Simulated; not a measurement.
# Preparing LaVO4 (I4_1/amd) as a host crystal, part 3 of 3

Aim: the runs on the perfect crystal LaVO4 (I4_1/amd) that a defect calculation needs first.

Plane-wave PAW DFT, PBEsol; relaxation of the host's cell and atoms; PAW set soft_1 (the session's first sound run).

So far. Step 3 (Dielectric tensors of the host): The principal values of the electronic dielectric tensor are 3.93, 3.93 and 4.89. The principal values of the static dielectric tensor are 10.92, 10.92 and 15.62.

## Step 5: Defect free supercell relaxed from displaced atoms

This step: plane-wave PAW DFT, PBEsol; relaxation of the defect-free supercell from random displacements, a test of the host's stability; PAW set soft_1.

File pristine.rattled/input.yaml:

```yaml
crystal:
  lattice:
    - [0.0, 7.4323913426, 6.4880695901]
    - [7.4323913426, 0.0, 6.4880695901]
    - [7.4323913426, 7.4323913426, 0.0]
  atoms:
    - { symbol: La, position: [0.0, 0.0, 0.0] }
    - { symbol: La, position: [0.25, 0.25, 0.25] }
    - { symbol: La, position: [0.5, 0.5, 0.5] }
    - { symbol: La, position: [0.75, 0.75, 0.75] }
    - { symbol: La, position: [0.125, 0.625, 0.875] }
    - { symbol: La, position: [0.375, 0.875, 0.125] }
    - { symbol: La, position: [0.625, 0.125, 0.375] }
    - { symbol: La, position: [0.875, 0.375, 0.625] }
    - { symbol: V, position: [0.125, 0.625, 0.375] }
    - { symbol: V, position: [0.375, 0.875, 0.625] }
    - { symbol: V, position: [0.625, 0.125, 0.875] }
    - { symbol: V, position: [0.875, 0.375, 0.125] }
    - { symbol: V, position: [0.0, 0.0, 0.5] }
    - { symbol: V, position: [0.25, 0.25, 0.75] }
    - { symbol: V, position: [0.5, 0.5, 0.0] }
    - { symbol: V, position: [0.75, 0.75, 0.25] }
    - { symbol: O, position: [0.0047553771, 0.8272702475, 0.6727297525] }
    - { symbol: O, position: [0.2547553771, 0.0772702475, 0.9227297525] }
    - { symbol: O, position: [0.5047553771, 0.3272702475, 0.1727297525] }
    - { symbol: O, position: [0.7547553771, 0.5772702475, 0.4227297525] }
    - { symbol: O, position: [0.1297553771, 0.4522702475, 0.3702446229] }
    - { symbol: O, position: [0.3797553771, 0.7022702475, 0.6202446229] }
    - { symbol: O, position: [0.6297553771, 0.9522702475, 0.8702446229] }
    - { symbol: O, position: [0.8797553771, 0.2022702475, 0.1202446229] }
    - { symbol: O, position: [0.2022702475, 0.8797553771, 0.7977297525] }
    - { symbol: O, position: [0.4522702475, 0.1297553771, 0.0477297525] }
    - { symbol: O, position: [0.7022702475, 0.3797553771, 0.2977297525] }
    - { symbol: O, position: [0.9522702475, 0.6297553771, 0.5477297525] }
    - { symbol: O, position: [0.0772702475, 0.2547553771, 0.7452446229] }
    - { symbol: O, position: [0.3272702475, 0.5047553771, 0.9952446229] }
    - { symbol: O, position: [0.5772702475, 0.7547553771, 0.2452446229] }
    - { symbol: O, position: [0.8272702475, 0.0047553771, 0.4952446229] }
    - { symbol: O, position: [0.2452446229, 0.4227297525, 0.7547553771] }
    - { symbol: O, position: [0.4952446229, 0.6727297525, 0.0047553771] }
    - { symbol: O, position: [0.7452446229, 0.9227297525, 0.2547553771] }
    - { symbol: O, position: [0.9952446229, 0.1727297525, 0.5047553771] }
    - { symbol: O, position: [0.1202446229, 0.7977297525, 0.2022702475] }
    - { symbol: O, position: [0.3702446229, 0.0477297525, 0.4522702475] }
    - { symbol: O, position: [0.6202446229, 0.2977297525, 0.7022702475] }
    - { symbol: O, position: [0.8702446229, 0.5477297525, 0.9522702475] }
    - { symbol: O, position: [0.0477297525, 0.3702446229, 0.1297553771] }
    - { symbol: O, position: [0.2977297525, 0.6202446229, 0.3797553771] }
    - { symbol: O, position: [0.5477297525, 0.8702446229, 0.6297553771] }
    - { symbol: O, position: [0.7977297525, 0.1202446229, 0.8797553771] }
    - { symbol: O, position: [0.1727297525, 0.9952446229, 0.3272702475] }
    - { symbol: O, position: [0.4227297525, 0.2452446229, 0.5772702475] }
    - { symbol: O, position: [0.6727297525, 0.4952446229, 0.8272702475] }
    - { symbol: O, position: [0.9227297525, 0.7452446229, 0.0772702475] }
basis:
  ecutwfc: 420
  xc_grid: 2
hamiltonian:
  xc: pbesol
  pseudopotentials: { kind: paw, paw: { folder: soft_1 }, xc_functional: pbe }
kpoints:
  mp_grid: { grid: [1, 1, 1] }
scf:
  occupations: { method: fermi_dirac, width: 0.01 }
  max_iter: 100
  lower_state_search: "off"
output:
  forces: true
relax:
  f_tol: 0.015
  max_steps: 120
  random_displacement: { amplitude: 0.06, seed: 9278 }
checkpoint:
  write: "../pristine.rattled.run"
  compress: false
  write_wavefunctions: false
  write_every: 100000
```

Started as:

```console
$ dft run input.yaml --threads 8 --pin off --max-ram 17899MiB --backend cpu --events-out ev --progress --plain --runs-dir out
```

Numbers of over 12 decimals in the logs are rounded to 6 here.

What it wrote:

```text
[...]
Crystal: 48 atoms, lattice volume = 716.808 Å³
Basis set: ecut = 420 eV, 14021 PW (Γ), exchange–correlation on 144×144×144 points (8 copies of the dense FFT grid, shifted against one another)
Bands: 240, of which v1, the nominal top of the filled ones, is band 192 counted from 1 (191 counted from 0)
Symmetry: 1 space group operations
k-points: 1
[...]
SCF iter   1: F=—  HF=-90392.473960 eV  |F-HF|=—  |Δ(HF+E_count)|=         —  Δρ=5.04e-2  dr2=2.57e1  ethr=3.10e-3  ⟨swp⟩=6.0  Hψ=794  notcnv=0
[...]
SCF iter  10: F=-90385.786122 eV  HF=-90385.786122 eV  |F-HF|=9.78e-8  |Δ(HF+E_count)|=   2.51e-6  Δρ=9.20e-6  dr2=6.80e-7  ethr=1.46e-9  ⟨swp⟩=4.0  Hψ=724  notcnv=0
SCF 1 converged in 10 iterations: F = -90385.786122 eV  dr2 = 6.80e-7
[...]
relax step   1: F+E_penalty+E_count = -90385.78612211 eV  Δ(F+E_penalty+E_count) = +0.000e0 eV  max|allowed force component| = 3.880e0 eV/Å  Δτ_max = 0.0000 Å  (10 SCF iters, dr2 threshold 5.63e-6 eV, accepted)
[...]
relax step   2: F+E_penalty+E_count = -90386.75189960 eV  Δ(F+E_penalty+E_count) = -9.658e-1 eV  max|allowed force component| = 1.783e0 eV/Å  Δτ_max = 0.1641 Å  (8 SCF iters, dr2 threshold 1.00e-4 eV, accepted)
relax step   3: F+E_penalty+E_count = -90387.48872504 eV  Δ(F+E_penalty+E_count) = -7.368e-1 eV  max|allowed force component| = 7.224e-2 eV/Å  Δτ_max = 0.1340 Å  (8 SCF iters, dr2 threshold 1.00e-4 eV, accepted)
relax step   4: F+E_penalty+E_count = -90387.49320052 eV  Δ(F+E_penalty+E_count) = -4.475e-3 eV  max|allowed force component| = 2.326e-3 eV/Å  Δτ_max = 0.0176 Å  (9 SCF iters, dr2 threshold 3.26e-7 eV, accepted)
[...]
SCF iter   3: F=-90387.493201 eV  HF=-90387.493201 eV  |F-HF|=1.01e-8  |Δ(HF+E_count)|=   1.31e-8  Δρ=9.76e-7  dr2=1.13e-8  ethr=2.60e-11  ⟨swp⟩=2.0  Hψ=711  notcnv=0
SCF 5 converged in 3 iterations: F = -90387.493201 eV  dr2 = 1.13e-8
relax step   5: F+E_penalty+E_count = -90387.49320062 eV  Δ(F+E_penalty+E_count) = -1.002e-7 eV  max|allowed force component| = 2.339e-3 eV/Å  Δτ_max = 0.0000 Å  (3 SCF iters, accepted)
SCF converged after 3 iterations
Free energy (F): -90387.493201 eV
[...]
Internal energy: -90387.493201 eV  (E = F + TS)
E sigma→0 (E₀):  -90387.493201 eV
Fermi energy:    7.395953 eV
[...]
--- Forces (eV/Å), atoms counted from 1 ---
  atom   1  La     0.00030407     0.00046796    -0.00022858
  atom   2  La    -0.00127738    -0.00194932    -0.00103686
  atom   3  La    -0.00021171     0.00187778    -0.00113722
  atom   4  La    -0.00010772    -0.00233936     0.00041503
  atom   5  La     0.00047690    -0.00139815    -0.00022023
  atom   6  La    -0.00009495     0.00074825    -0.00106158
  atom   7  La     0.00039463    -0.00106117    -0.00014208
  atom   8  La    -0.00058187     0.00100818     0.00104117
  atom   9  V     -0.00020528     0.00208110    -0.00018374
  atom  10  V     -0.00014007    -0.00180588    -0.00038575
  atom  11  V     -0.00074909     0.00138614    -0.00113841
  atom  12  V      0.00058678    -0.00164839    -0.00192353
  atom  13  V      0.00039178     0.00001084     0.00157299
  atom  14  V      0.00166406     0.00099993    -0.00107552
  atom  15  V     -0.00092196    -0.00103866     0.00004431
  atom  16  V      0.00172614     0.00124350    -0.00091829
  atom  17  O      0.00050749     0.00048893     0.00082977
  atom  18  O      0.00160421     0.00007074     0.00011075
  atom  19  O     -0.00022055    -0.00135211    -0.00032985
  atom  20  O      0.00100760     0.00126561     0.00072111
  atom  21  O      0.00008390     0.00087620     0.00024345
  atom  22  O      0.00184522    -0.00153722    -0.00040767
  atom  23  O     -0.00015370     0.00148948    -0.00041861
  atom  24  O      0.00087407    -0.00046356    -0.00050058
  atom  25  O      0.00034222    -0.00129861     0.00021969
  atom  26  O     -0.00117763     0.00048638    -0.00017920
  atom  27  O     -0.00051932    -0.00061182     0.00000277
  atom  28  O     -0.00152528     0.00076441    -0.00023809
  atom  29  O      0.00063617     0.00173453     0.00013071
  atom  30  O     -0.00104101    -0.00166398    -0.00088044
  atom  31  O      0.00019729     0.00148989     0.00100327
  atom  32  O     -0.00019390    -0.00162616    -0.00048097
  atom  33  O     -0.00170196     0.00010001    -0.00034874
  atom  34  O     -0.00053171    -0.00082700     0.00079883
  atom  35  O     -0.00041036     0.00099481     0.00025029
  atom  36  O     -0.00140436    -0.00002839     0.00034614
  atom  37  O      0.00026749     0.00059651    -0.00014465
  atom  38  O     -0.00021974    -0.00094464     0.00140346
  atom  39  O     -0.00089556     0.00093033     0.00084849
  atom  40  O     -0.00011238    -0.00080235     0.00093475
  atom  41  O     -0.00041556    -0.00107552     0.00126313
  atom  42  O      0.00029716     0.00132404    -0.00074533
  atom  43  O     -0.00024883    -0.00121902     0.00055809
  atom  44  O     -0.00009170     0.00149251     0.00110579
  atom  45  O     -0.00083728    -0.00141929     0.00005441
  atom  46  O      0.00074836     0.00111338     0.00019459
  atom  47  O      0.00151496    -0.00021625     0.00067490
  atom  48  O      0.00053718     0.00127910    -0.00063123
  max |Σ_I F_I| component: 1.68e-5 eV/Å
--- Relaxed structure (5 steps of the walk, 5 accepted, 0 SCFs on fresh bases) ---
  F+E_penalty+E_count = -90387.49320062 eV   max|allowed force component| = 2.339e-3 eV/Å
  atoms:
    - { symbol: La, position: [1.9937204334950472e-5, -0.000597, 8.613999796379564e-7] }
    - { symbol: La, position: [0.250536, 0.248857, 0.251153] }
    - { symbol: La, position: [0.500005, 0.499428, 0.499986] }
    - { symbol: La, position: [0.750553, 0.748835, 0.751131] }
    - { symbol: La, position: [0.125840, 0.623564, 0.875832] }
    - { symbol: La, position: [0.374737, 0.874690, 0.125276] }
    - { symbol: La, position: [0.625829, 0.123570, 0.375830] }
    - { symbol: La, position: [0.874707, 0.374676, 0.625299] }
    - { symbol: V, position: [0.124731, 0.624675, 0.375288] }
    - { symbol: V, position: [0.375821, 0.873567, 0.625864] }
    - { symbol: V, position: [0.624712, 0.124694, 0.875303] }
    - { symbol: V, position: [0.875817, 0.373588, 0.125840] }
    - { symbol: V, position: [0.000524, -0.001148, 0.501095] }
    - { symbol: V, position: [0.250038, 0.249389, 0.749995] }
    - { symbol: V, position: [0.500541, 0.498852, 0.001116] }
    - { symbol: V, position: [0.750029, 0.749391, 0.249983] }
    - { symbol: O, position: [0.005005, 0.826014, 0.673875] }
    - { symbol: O, position: [0.254602, 0.076589, 0.922722] }
    - { symbol: O, position: [0.505040, 0.326016, 0.173891] }
    - { symbol: O, position: [0.754573, 0.576604, 0.422723] }
    - { symbol: O, position: [0.129268, 0.451846, 0.370848] }
    - { symbol: O, position: [0.380330, 0.700794, 0.621327] }
    - { symbol: O, position: [0.629251, 0.951907, 0.870790] }
    - { symbol: O, position: [0.880297, 0.200832, 0.121297] }
    - { symbol: O, position: [0.203002, 0.878081, 0.798604] }
    - { symbol: O, position: [0.451971, 0.129124, 0.048149] }
    - { symbol: O, position: [0.702990, 0.378128, 0.298570] }
    - { symbol: O, position: [0.951967, 0.629148, 0.548104] }
    - { symbol: O, position: [0.077206, 0.253876, 0.745556] }
    - { symbol: O, position: [0.327752, 0.503408, 0.996626] }
    - { symbol: O, position: [0.577188, 0.753872, 0.245562] }
    - { symbol: O, position: [0.827792, 0.003357, 0.496543] }
    - { symbol: O, position: [0.245555, 0.422100, 0.754606] }
    - { symbol: O, position: [0.496053, 0.671648, 0.005589] }
    - { symbol: O, position: [0.745540, 0.922107, 0.254579] }
    - { symbol: O, position: [0.995956, 0.171681, 0.505577] }
    - { symbol: O, position: [0.120305, 0.797448, 0.202452] }
    - { symbol: O, position: [0.371239, 0.046340, 0.453132] }
    - { symbol: O, position: [0.620231, 0.297503, 0.702513] }
    - { symbol: O, position: [0.871272, 0.546356, 0.953093] }
    - { symbol: O, position: [0.048580, 0.369146, 0.130353] }
    - { symbol: O, position: [0.297505, 0.620150, 0.379792] }
    - { symbol: O, position: [0.548586, 0.869155, 0.630351] }
    - { symbol: O, position: [0.797497, 0.120129, 0.879811] }
    - { symbol: O, position: [0.173287, 0.994395, 0.328298] }
    - { symbol: O, position: [0.422829, 0.244921, 0.577208] }
    - { symbol: O, position: [0.673247, 0.494387, 0.828273] }
    - { symbol: O, position: [0.922830, 0.744927, 0.077197] }
```

Elapsed: 11 s, on 8 threads of AMD EPYC 7B13 (Zen 3), shared host; peak memory 1.1 GiB; 72 s of CPU time.

Step by step:

```
step  energy less that of the first step (eV)  largest force component (eV/Å)
   1                                   0.0000                          3.8803
   2                                  -0.9658                          1.7834
   3                                  -1.7026                          0.0722
   4                                  -1.7071                          0.0023
   5                                  -1.7071                          0.0023
```

The relaxation ends 36 meV an atom lower than the displaced start, with a largest force component of 0.0023 eV/Å.

## Step 6: Host on a dense mesh

This step: plane-wave PAW DFT, PBEsol; single point of the defect-free host, a test of the k-point sampling; PAW set soft_1.

System of this step: LaVO4 (I4_1/amd). Symmetry: I4_1/amd, No. 141, tetragonal system. Conventional cell: a = 7.432 Å, b = 7.432 Å, c = 6.488 Å, α = 90.00°, β = 90.00°, γ = 90.00°. Nearest to La lie 8 O at 2.46 to 2.53 Å. V has 4 O at 1.71 Å nearest. O has 1 V at 1.71 Å and 2 La at 2.46 to 2.53 Å nearest. Farther neighbours and most contacts between anions are not listed.

File dense/input.yaml:

```yaml
crystal:
  lattice:
    - [-3.7161956713, 3.7161956713, 3.2440347951]
    - [3.7161956713, -3.7161956713, 3.2440347951]
    - [3.7161956713, 3.7161956713, -3.2440347951]
  atoms:
    - { symbol: La, position: [0.0, 0.0, 0.0] }
    - { symbol: La, position: [0.75, 0.25, 0.5] }
    - { symbol: V, position: [0.25, 0.75, 0.5] }
    - { symbol: V, position: [0.5, 0.5, 0.0] }
    - { symbol: O, position: [0.5095107543, 0.3320256247, 0.1774851296] }
    - { symbol: O, position: [0.0820256247, 0.404540495, 0.3225148704] }
    - { symbol: O, position: [0.0820256247, 0.7595107543, 0.6774851296] }
    - { symbol: O, position: [0.154540495, 0.3320256247, 0.8225148704] }
    - { symbol: O, position: [0.6679743753, 0.845459505, 0.1774851296] }
    - { symbol: O, position: [0.2404892457, 0.9179743753, 0.3225148704] }
    - { symbol: O, position: [0.595459505, 0.9179743753, 0.6774851296] }
    - { symbol: O, position: [0.6679743753, 0.4904892457, 0.8225148704] }
basis:
  ecutwfc: 420
  xc_grid: 2
hamiltonian:
  xc: pbesol
  pseudopotentials: { kind: paw, paw: { folder: soft_1 }, xc_functional: pbe }
kpoints:
  mp_grid: { grid: [6, 6, 6] }
scf:
  occupations: { method: fermi_dirac, width: 0.01 }
  max_iter: 100
  lower_state_search: "off"
checkpoint:
  write: "../dense.run"
  compress: false
  write_wavefunctions: false
  write_every: 100000
```

What it wrote:

```text
[...]
Crystal: 12 atoms, lattice volume = 179.202 Å³
Basis set: ecut = 420 eV, 3539 PW (Γ), exchange–correlation on 90×90×90 points (8 copies of the dense FFT grid, shifted against one another)
Bands: 60, of which v1, the nominal top of the filled ones, is band 48 counted from 1 (47 counted from 0)
Symmetry: 16 space group operations
[...]
k-points: 30 of 216
[...]
SCF iter   1: F=—  HF=-22598.422426 eV  |F-HF|=—  |Δ(HF+E_count)|=         —  Δρ=4.90e-2  dr2=6.01e0  ethr=3.10e-3  ⟨swp⟩=6.0  Hψ=6056  notcnv=0
[...]
SCF iter   9: F=-22596.848572 eV  HF=-22596.848572 eV  |F-HF|=8.11e-8  |Δ(HF+E_count)|=   1.39e-6  Δρ=6.00e-6  dr2=9.22e-8  ethr=1.04e-10  ⟨swp⟩=2.0  Hψ=5016  notcnv=0
SCF 1 converged in 9 iterations: F = -22596.848572 eV  dr2 = 9.22e-8
[...]
SCF converged after 9 iterations
Free energy (F): -22596.848572 eV
[...]
Internal energy: -22596.848572 eV  (E = F + TS)
E sigma→0 (E₀):  -22596.848572 eV
Fermi energy:    7.424948 eV
[...]
```

Elapsed: 2.2 s, on 8 threads; peak memory 1 GiB; 15 s of CPU time.

## Step 7: Defect free supercell at the zone centre

The supercell is run at the zone centre, to see how far that sampling misses the dense mesh.

System of this step: LaVO4 (I4_1/amd). The cell holds 48 atoms: 8 La, 8 V and 32 O. Cell: a = 9.866 Å, b = 9.866 Å, c = 10.511 Å, α = 57.8°, β = 57.8°, γ = 64.4°.

pristine.sampling_gamma/input.yaml, as its differences from pristine.rattled/input.yaml of step 5:

```diff
@@ -66,10 +66,4 @@
   lower_state_search: "off"
-output:
-  forces: true
-relax:
-  f_tol: 0.015
-  max_steps: 120
-  random_displacement: { amplitude: 0.06, seed: 9278 }
 checkpoint:
-  write: "../pristine.rattled.run"
+  write: "../pristine.sampling_gamma.run"
   compress: false
```

What it wrote:

```text
[...]
Crystal: 48 atoms, lattice volume = 716.808 Å³
Basis set: ecut = 420 eV, 14021 PW (Γ), exchange–correlation on 144×144×144 points (8 copies of the dense FFT grid, shifted against one another)
Bands: 240, of which v1, the nominal top of the filled ones, is band 192 counted from 1 (191 counted from 0)
Symmetry: 64 space group operations
[...]
k-points: 1
[...]
SCF iter   1: F=—  HF=-90393.817916 eV  |F-HF|=—  |Δ(HF+E_count)|=         —  Δρ=4.92e-2  dr2=2.41e1  ethr=3.10e-3  ⟨swp⟩=6.0  Hψ=819  notcnv=0
[...]
SCF iter  10: F=-90387.492532 eV  HF=-90387.492532 eV  |F-HF|=2.18e-8  |Δ(HF+E_count)|=   3.95e-7  Δρ=1.97e-6  dr2=4.66e-8  ethr=2.60e-11  ⟨swp⟩=2.0  Hψ=418  notcnv=0
SCF 1 converged in 10 iterations: F = -90387.492532 eV  dr2 = 4.66e-8
[...]
SCF converged after 10 iterations
Free energy (F): -90387.492532 eV
[...]
Internal energy: -90387.492532 eV  (E = F + TS)
E sigma→0 (E₀):  -90387.492532 eV
Fermi energy:    7.398308 eV
[...]
```

The job ended after 2.5 s (8 threads; peak memory 1 GiB; 15 s of CPU time).

## Step 8: Outcome

* primitive cell vectors, lengths: 6.176, 6.176, 6.176 Å
* electronic dielectric constant: principal values (3.93, 3.93, 4.89)
* static dielectric constant: principal values (10.92, 10.92, 15.62)
* gap on the k-mesh of the response run (PBEsol): 3.06 eV
* supercell relaxed in its symmetry less the displaced and relaxed one: 0.000 eV
* energy an atom at the zone centre alone less that on the dense mesh: -0.002 eV

What this shows: Step 5: The energy fell by 1.707 eV from the randomly displaced start; against the sites as typed, O20 ends farthest off, by 0.01 Å, once the mean shift is taken out. The displaced cell ends within 0.01 eV of the symmetric one relaxed in its symmetry, so no lower structure shows in this supercell. The k-mesh can miss the band edges, so this gap is an upper bound at this level. All at zero temperature.

[Logs are printed without paths, hosts, clocks, repeated set-up lines and the standing remarks that a program may print on its own settings, such as how far it seeks lower states.]

[Hosts, paths, dates, database ids (printed as entryN), source tags and the programs' standing remarks are cut or masked in the printed files.]

[Runs of the host that timed out are not shown.]

[For some hosts the program warned that the k-mesh of the response run may be too coarse for force constants and the static dielectric constant; such warnings are not always shown.]
